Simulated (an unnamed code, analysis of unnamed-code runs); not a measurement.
# Cl_F-Lu_Pb in monolayer PbF4: energy, spin and levels, part 3 of 3

We look for the structure, spin, formation energy and gap states of neutral Cl_F-Lu_Pb in monolayer PbF4. Model: a cell of 45 host atoms with 1 F and 1 Pb taken out and 1 Cl and 1 Lu put in.

unnamed code; plane-wave PAW DFT, PBEsol and LDA; supercells relaxed in a periodic cell with vacuum, the primitive cell and the final single points with the Coulomb interaction cut along the normal.

So far. Step 4 (Band edges against the vacuum level): The band edges were searched for over the zone, on the density of this mesh. The valence top lies 10.51 eV and the conduction bottom 7.74 eV below the vacuum level: a gap of 2.78 eV. Step 5 (Relaxing the neutral defect): With the common shift of the atoms taken out, the largest displacement is 0.90 Å, and the sheet with its defect is 0.65 Å thicker than the perfect one.

### Step 6. Energies and states on the vacuum scale

Level of this step: plane-wave PAW DFT, PBEsol, Coulomb cut-off along the normal; single point of a defect in a monolayer on the structure relaxed with PBEsol (unnamed code).

Single points with the cut-off give energies without the images along the normal, and levels against the vacuum; the images in the plane remain.

The cell differs from the one that the last finished run ended in (c 18.000 → 35.000 Å).

Input file q0_M1.point.pbesol/input.yaml:

```yaml
crystal:
  lattice:
    - [12.99922519, 0.0, 0.0]
    - [0.0, 12.99922519, 0.0]
    - [0.0, 0.0, 35.0]
  atoms:
    - { symbol: Pb, position: [0.00155623, 0.00056633, 0.49796372] }
    - { symbol: F, position: [0.02342532, -0.01763003, 0.4429955] }
[... 26 atom lines left out ...]
    - { symbol: F, position: [0.50405863, 0.6667171, 0.50550651] }
[... 10 atom lines left out ...]
    - { symbol: F, position: [0.670332, 0.50166793, 0.49566115] }
    - { symbol: Lu, position: [0.66924274, 0.66682023, 0.48938735] }
[... 1 atom line left out ...]
    - { symbol: Cl, position: [0.60106338, 0.66625752, 0.56503669] }
    - { symbol: F, position: [0.83097953, 0.6667709, 0.50054884] }
    - { symbol: F, position: [0.67052666, 0.83192478, 0.4960338] }
  periodic: [true, true, false]
basis:
  ecutwfc: 420
  xc_grid: 2
hamiltonian:
  xc: pbesol
kpoints:
  mp_grid: { grid: [1, 1, 1] }
magnetization:
  spin_polarized: true
  initial_magnetization: 1
  spin_locking: { lock_magnetization: hard }
scf:
  occupations: { method: fixed }
  max_iter: 80
output:
  forces: true
  eigenvalues: true
  eigenstates: { localisation: true }
  populations: true
  band_densities: [{ bands: [v1, v1] }, { bands: [c1, c1] }]
  dos: { e_range: [-4, 4], de: 0.05, method: smearing }
  write_density: true
  write_potential: true
  volumetric_format: npy
checkpoint:
  write: "../q0_M1.point.pbesol.run"
  compress: false
  write_wavefunctions: false
  write_every: 100000
```

Command:

```sh
$ dft run input.yaml --threads 8 --pin off --max-ram 13189MiB --backend cpu --events-out ev --progress --plain --runs-dir out
```

Numbers of over 12 decimals in the logs are rounded to 6 here.

The log of the run:

```text
[...]
Lu: projections on atomic orbitals take those of the free atom [Kr 4d10] 4f14 5s2 5p6 5d1 6s2, of charge +0.00 (hamiltonian.pseudopotentials.projection_atoms); the dataset's partial waves leave at most 5.1e-5 of an orbital's norm unspanned inside its sphere
[...]
Crystal: 45 atoms, lattice volume = 5914.295 Å³
Basis set: ecut = 420 eV, 115589 PW (Γ), exchange–correlation on 180×180×480 points (8 copies of the dense FFT grid, shifted against one another)
Bands: 240, of which v1, the nominal top of the filled ones, is band 195 counted from 1 (194 counted from 0)
Symmetry: 1 space group operations
[...]
k-points: 1
[...]
Starting moments: Σ|m| = 1 μB on 45 of 45 sites
[...]
SCF iter   1: F=—  HF=-137738.881251 eV  |F-HF|=—  |Δ(HF+E_count)|=         —  Δρ=1.92e-2 (↑1.80e-2 ↓1.92e-2)  dr2=7.73e1  dr2_m=4.07e-1  M=1.000 μB ∫|m|=1.102 μB  β_m=0.30  ethr=3.10e-3  ⟨swp⟩=5.0  Hψ=1916  notcnv=0  defer=82
[...]
SCF iter  15: F=-137715.566539 eV  HF=-137715.566539 eV  |F-HF|=2.68e-9  |Δ(HF+E_count)|=   2.50e-9  Δρ=1.30e-7 (↑1.07e-7 ↓1.30e-7)  dr2=1.75e-9  dr2_m=2.90e-10  M=1.000 μB ∫|m|=1.078 μB  ethr=1.00e-12  ⟨swp⟩=13.0  Hψ=3348  notcnv=0
SCF 1 converged in 15 iterations: F = -137715.566539 eV  dr2 = 1.75e-9
[...]
SCF converged after 15 iterations
[...]
Magnetization: 1.0000 μB (195.0000 up, 194.0000 down)
Absolute magnetization: 1.0781 μB (∫|ρ↑−ρ↓|, with the PAW one-centre terms)
[...]
Per-site moments (μB) at R_I (Å): [(-2.6664596640701876e-7, 0.808133), (-5.861001810634797e-7, 0.808133), (2.252594807220616e-7, 0.808471), [... 42 left out ...]
Free energy (F): -137715.566539 eV
[...]
Internal energy: -137715.566539 eV  (E = F + TS)
E sigma→0 (E₀):  -137715.566539 eV
Fermi energy:    -9.174545 (↑ -9.304277, ↓ -9.174545) eV
[...]
--- Forces (eV/Å), atoms counted from 1 ---
  atom   1  Pb    -0.01360455    -0.00212688    -0.03236451
  atom   2  F      0.00443319    -0.00087648    -0.00002863
  [... 8 atoms left out ...]
  atom  11  Pb     0.01426662     0.00249378    -0.03109224
  [... 1 atom left out ...]
  atom  13  F     -0.00328264    -0.00042702     0.00942501
  [... 15 atoms left out ...]
  atom  29  F     -0.01131598     0.00247147     0.00758181
  [... 8 atoms left out ...]
  atom  38  F      0.00060091     0.00514697     0.01040212
  [... 1 atom left out ...]
  atom  40  F      0.00237131     0.00314612     0.01063072
  atom  41  Lu     0.01169299     0.00367744    -0.03921185
  atom  42  F     -0.00103920    -0.00007082     0.02620149
  atom  43  Cl    -0.00059366    -0.00012516     0.00027020
  atom  44  F     -0.00701334    -0.00204907     0.00229511
  atom  45  F     -0.00201457    -0.00861716     0.01103138
  max |Σ_I F_I| component: 2.44e-5 eV/Å
--- Band table (eV) ---
[...]
° read free of the cell's end (the report's vacuum.weakly_bound_levels)
  °? not known for the slab's own: over its row's bound_up_to_ev there, or no deeper under its free states than its continued_xc_part_ev in size
--- Löwdin populations: 45 sites ---
  site symbol       q [e]    m [muB]
     0     Pb     12.0543    -0.0000
     1      F      7.3922    -0.0000
  [... 8 atoms left out ...]
    10     Pb     12.0528     0.0000
  [... 1 atom left out ...]
    12      F      7.4007    -0.0000
  [... 15 atoms left out ...]
    28      F      7.4051     0.1481
  [... 8 atoms left out ...]
    37      F      7.4022    -0.0000
  [... 1 atom left out ...]
    39      F      7.4529     0.0006
    40     Lu     23.6546    -0.0006
    41      F      7.4207     0.0099
    42     Cl      6.9583     0.8294
    43      F      7.4506     0.0003
    44      F      7.4530     0.0006
  spilling = 0.004481 (of n_electrons = 389.000000)
--- Band densities, each state counted as filled ---
  window                                       electrons  max residual (eV)  cut levels
  bands: [v1, v1]                    1.000000 + 1.000000             3.4e-4           0
  bands: [c1, c1]                    1.000000 + 1.000000             1.4e-4           0
```

Run time: 3 min. Hardware: 8 threads of Arm Neoverse N1, shared host; peak memory 8.1 GiB; 23 min of CPU time.

With the cut-off the largest force on the relaxed structure is 0.041 eV/Å, more than the relaxation left: the change of boundary conditions moves the minimum a little.

From eigenstates.tsv, first k-point; energies on the run's zero. The participation number counts the atoms that a state is spread over, of 45; bands count from 0.

```
spin  band  energy (eV)  occupation  participation  largest share on  share
down   188      -10.189        1.00            1.7              Lu41   0.77
down   189      -10.068        1.00            3.4              Cl43   0.41
down   190       -9.444        1.00            1.7               F42   0.75
down   191       -9.380        1.00            1.8               F42   0.72
down   192       -9.217        1.00            1.3              Cl43   0.87
down   193       -9.175        1.00            3.0              Cl43   0.42
down   194       -8.550        0.00            1.6              Cl43   0.78
down   195       -7.613        0.00           30.4              Pb16   0.04
down   196       -6.921        0.00           19.4              Pb26   0.10
down   197       -6.838        0.00           27.1              Pb11   0.07
down   198       -6.797        0.00           26.5              Pb16   0.06
  up   189      -10.194        1.00            1.7              Lu41   0.77
  up   190      -10.022        1.00            1.8              Cl43   0.70
  up   191       -9.590        1.00            1.3              Cl43   0.89
  up   192       -9.458        1.00            1.7               F42   0.73
  up   193       -9.369        1.00            1.7               F42   0.74
  up   194       -9.304        1.00            2.9               F42   0.46
  up   195       -7.619        0.00           30.1              Pb16   0.04
  up   196       -6.928        0.00           19.0              Pb26   0.11
  up   197       -6.843        0.00           26.5              Pb11   0.08
  up   198       -6.797        0.00           26.5              Pb16   0.06
  up   199       -6.474        0.00           33.1              Pb31   0.06
```

Under PBEsol at the zone centre alone, the highest filled state is spin down, spread over 3 of 45 atoms, and the lowest empty one, 0.62 eV above it, is spin down, spread over 2 of 45 atoms.

Löwdin populations of the atoms near the centre, and their excess over far atoms of the same element, which can also hold differences between inequivalent host sites (the log counts sites from 0):

```
atom  distance from the centre (Å)  electrons  excess
Lu41                          1.36     23.655       -
Cl43                          1.55      6.958       -
 F29                          2.26      7.405  -0.017
 F44                          2.34      7.451   0.029
 F45                          2.42      7.453   0.031
 F40                          2.43      7.453   0.031
 F42                          3.28      7.421  -0.001
 F13                          4.33      7.401  -0.021
```

The largest moments in the atoms' spheres: Cl43 0.62, F29 0.15, F42 0.01, F27 0.01, Lu41 0.01, F28 0.00 μB.

Spin density in the ca plane at fractional y = 0.667, through the centre, with atoms of Pb and F and Lu and Cl within 0.45 Å of it.

Ten even steps from '0' (0.00 e/Å³) to '9' (0.45 e/Å³), each cell a mean:
```
00000000000000000000000000000000000000000000
00000000000000000000000000000000000000000000
00000000000000000000000000000000000000000000
00000000000000000000000000000000000000000000
00000000000000000000000000000000000000000000
00000000000000000000000000000000000000000000
00000000000000000000000000000000000000000000
00000000000000000000000001321000000000000000
00000000000000000000000001894100000000000000
00000000000000000000000375252000000000000000
00000000000000000000000279300000000000000000
00000000000000000013760011100000000000000000
00000000000000000013110000000000000000000000
00000000000000000000000000000000000000000000
00000000000000000000000000000000000000000000
00000000000000000000000000000000000000000000
00000000000000000000000000000000000000000000
00000000000000000000000000000000000000000000
00000000000000000000000000000000000000000000
00000000000000000000000000000000000000000000
00000000000000000000000000000000000000000000
00000000000000000000000000000000000000000000
00000000000000000000000000000000000000000000
00000000000000000000000000000000000000000000
```
Columns run along c (16.0 Å, from fractional 0.30 to 0.76 of the cell), rows up along a (13.0 Å). Atoms in or near the plane, at fractional coordinates: Pb at (0.50, 0.00), F at (0.45, 0.01), F at (0.56, 0.99), F at (0.51, 0.17), Pb at (0.51, 0.33), F at (0.45, 0.33), F at (0.56, 0.34), F at (0.51, 0.50), Lu at (0.49, 0.67), F at (0.43, 0.66), Cl at (0.57, 0.60), F at (0.50, 0.83).

Valence density in the ca plane at fractional y = 0.667, through the centre, with atoms of Pb and F and Lu and Cl within 0.45 Å of it. It is the smooth field of the valence electrons, not physical close to the nuclei.

Ten steps, logarithmic in the rise over the least value, from '0' (0 e/Å³) to '9' (31 e/Å³), each cell a mean:
```
00000000000013553246653357620000000000000000
00000000000000110123321123210000000000000000
00000000000000000023310000000000000000000000
00000000000000000257641000000000000000000000
00000000000000000146631000000000000000000000
00000000000000000122210000000000000000000000
00000000000012111465310000000000000000000000
00000000000256534799620112110000000000000000
00000000000267633688521233331000000000000000
00000000000123211233211232232000000000000000
00000000000000000023431123331000000000000000
00000000000000000136752001110000000000000000
00000000000000000025641000000000000000000000
00000000000000000011210000000000000000000000
00000000000001332123442124420000000000000000
00000000000014674246764357741000000000000000
00000000000003664235653235530000000000000000
00000000000000111112321011100000000000000000
00000000000000000012331000000000000000000000
00000000000000000025763100000000000000000000
00000000000000000025652000000000000000000000
00000000000000000012221000000000000000000000
00000000000002442124431112100000000000000000
00000000000015774246753356520000000000000000
```
Columns run along c (16.0 Å, from fractional 0.30 to 0.76 of the cell), rows up along a (13.0 Å). Atoms in or near the plane, at fractional coordinates: Pb at (0.50, 0.00), F at (0.45, 0.01), F at (0.56, 0.99), F at (0.51, 0.17), Pb at (0.51, 0.33), F at (0.45, 0.33), F at (0.56, 0.34), F at (0.51, 0.50), Lu at (0.49, 0.67), F at (0.43, 0.66), Cl at (0.57, 0.60), F at (0.50, 0.83).

Electrostatic potential energy in the ca plane at fractional y = 0.667, through the centre, with atoms of Pb and F and Lu and Cl within 0.45 Å of it. With pseudopotentials it is smooth inside the atoms' cores, unlike the true potential.

Ten even steps from '0' (-50 eV) to '9' (1 eV), each cell a mean:
```
99999999999996336501202620179999999999999999
99999999999999998753247887899999999999999999
99999999999999999986688999999999999999999999
99999999999999999830059999999999999999999999
99999999999999999841169999999999999999999999
99999999999999998776789999999999999999999999
99999999999998986211478999999999999999999999
99999999999831263000058887789999999999999999
99999999999820264000168741137999999999999999
99999999999987887544688610006999999999999999
99999999999999999886578852258999999999999999
99999999999999999960018988899999999999999999
99999999999999999973148999999999999999999999
99999999999999999887778899999999999999999999
99999999999999768741114775689999999999999999
99999999999995002511310520049999999999999999
99999999999996214610201652379999999999999999
99999999999999999864346899999999999999999999
99999999999999999987568999999999999999999999
99999999999999999982007999999999999999999999
99999999999999999983127999999999999999999999
99999999999999999887678999999999999999999999
99999999999997557741126888999999999999999999
99999999999993003402302621289999999999999999
```
Columns run along c (16.0 Å, from fractional 0.30 to 0.76 of the cell; values clipped at the 3rd and 97th percentile), rows up along a (13.0 Å). Atoms in or near the plane, at fractional coordinates: Pb at (0.50, 0.00), F at (0.45, 0.01), F at (0.56, 0.99), F at (0.51, 0.17), Pb at (0.51, 0.33), F at (0.45, 0.33), F at (0.56, 0.34), F at (0.51, 0.50), Lu at (0.49, 0.67), F at (0.43, 0.66), Cl at (0.57, 0.60), F at (0.50, 0.83).

Formation energy from total energies, with F (F2 molecule), Cl (Cl2 molecule), Pb (fcc) and Lu (hcp) as references:

```
total moment (μB)  formation energy (eV)
                1                  -4.78
```

At the limits that the elements set: -13.84 eV (F-rich) and -7.05 eV (Pb-rich); other compounds of these elements are not counted.

### Step 7. The same structures under LDA

LDA on the structures relaxed with PBEsol shows how much of the energy belongs to the functional at a fixed structure; lattice and atoms are not at rest under it.

q0_M1.point.lda/input.yaml, as its differences from q0_M1.point.pbesol/input.yaml of step 6:

```diff
@@ -22,3 +22,3 @@
 hamiltonian:
-  xc: pbesol
+  xc: lda
 kpoints:
@@ -35,11 +35,4 @@
   eigenvalues: true
-  eigenstates: { localisation: true }
-  populations: true
-  band_densities: [{ bands: [v1, v1] }, { bands: [c1, c1] }]
-  dos: { e_range: [-4, 4], de: 0.05, method: smearing }
-  write_density: true
-  write_potential: true
-  volumetric_format: npy
 checkpoint:
-  write: "../q0_M1.point.pbesol.run"
+  write: "../q0_M1.point.lda.run"
   compress: false
```

The log of the run:

```text
[...]
Crystal: 45 atoms, lattice volume = 5914.295 Å³
Basis set: ecut = 420 eV, 115589 PW (Γ), exchange–correlation on 180×180×480 points (8 copies of the dense FFT grid, shifted against one another)
Bands: 240, of which v1, the nominal top of the filled ones, is band 195 counted from 1 (194 counted from 0)
Symmetry: 1 space group operations
[...]
k-points: 1
[...]
Starting moments: Σ|m| = 1 μB on 45 of 45 sites
[...]
SCF iter   1: F=—  HF=-136144.379241 eV  |F-HF|=—  |Δ(HF+E_count)|=         —  Δρ=1.87e-2 (↑1.75e-2 ↓1.87e-2)  dr2=7.36e1  dr2_m=4.07e-1  M=1.000 μB ∫|m|=1.103 μB  β_m=0.30  ethr=3.10e-3  ⟨swp⟩=5.0  Hψ=1916  notcnv=0  defer=82
[...]
--- Forces (eV/Å), atoms counted from 1 ---
  atom   1  Pb    -0.01390511    -0.00273026    -0.03143092
  atom   2  F     -0.05072030     0.04590608     0.40011518
  [... 8 atoms left out ...]
  atom  11  Pb     0.01606705     0.00260547    -0.02640574
  [... 1 atom left out ...]
  atom  13  F      0.02159546     0.00075568    -0.39993817
  [... 15 atoms left out ...]
  atom  29  F      0.03604026     0.00266202     0.03909506
  [... 8 atoms left out ...]
  atom  38  F     -0.02768805     0.00870230    -0.39282573
  [... 1 atom left out ...]
  atom  40  F     -0.00453723     0.03407493    -0.01141509
  atom  41  Lu     0.00056048     0.00372809    -0.11555609
  atom  42  F      0.03317253    -0.00120241     0.45054622
  atom  43  Cl    -0.04397644     0.00014513    -0.28538968
  atom  44  F     -0.04073860    -0.00165916    -0.03515951
  atom  45  F     -0.00909036    -0.03895802    -0.01318117
  max |Σ_I F_I| component: 3.78e-5 eV/Å
--- Band table (eV) ---
[...]
° read free of the cell's end (the report's vacuum.weakly_bound_levels)
[...]
[key lines of the parts left out:]
SCF converged after 15 iterations
Magnetization: 1.0000 μB (195.0000 up, 194.0000 down)
Free energy (F): -136121.082212 eV
Fermi energy:    -9.378055 (↑ -9.580319, ↓ -9.378055) eV
```

Run time: 2.5 min. Hardware: 8 threads; peak memory 7.5 GiB.

Formation energy from total energies, with F (F2 molecule), Cl (Cl2 molecule), Pb (fcc) and Lu (hcp) as references:

```
total moment (μB)  formation energy (eV)
                1                  -4.69
```

At the limits that the elements set: -14.30 eV (F-rich) and -7.09 eV (Pb-rich); other compounds of these elements are not counted.

Against PBEsol the formation energy goes from -4.78 to -4.69 eV.

### Step 8. Outcome

```
valence top of the perfect sheet below vacuum     : 10.51 eV
gap of the perfect sheet (PBEsol)                 : 2.78 eV
largest displacement, common shift taken out      : 0.90 Å
atoms nearest to the centre                       : Lu 1.36, Cl 1.55, F 2.26, F 2.34, F 2.42, F 2.43 Å
formation energy, elements as references (PBEsol) : -4.78 eV
formation energy, elements as references (LDA)    : -4.69 eV
moment of the lowest state among those obtained   : 1 μB
```

**Reading.** Under PBEsol the neutral defect costs -4.78 eV against the perfect sheet and the elements' reference phases, so it is downhill from them, with the moment held at 1 μB, the only one obtained. Across PBEsol and LDA the formation energy spans 0.09 eV on one structure. Keep in mind: the images lie 13.0 Å apart in the plane; semilocal functionals make the gap too small and spread bound carriers; Kohn–Sham levels are not transition levels, and excitons, strong in sheets, are left out; spin–orbit coupling, which matters for the heavy atoms here, is left out; the binding of the gas molecule that sets a chemical potential is uncorrected; a free-standing sheet, no substrate.

[Logs are printed without paths, hosts, clocks, repeated set-up lines and the standing remarks that a program may print on its own settings, such as how far it seeks lower states.]

[Hosts, paths, dates, database ids (printed as entryN), source tags and the programs' standing remarks are cut or masked in the printed files.]

[Maps of the electrostatic potential energy from the unnamed code leave out the sawtooth potential of an applied field or a dipole correction, so their vacuum need not be flat.]
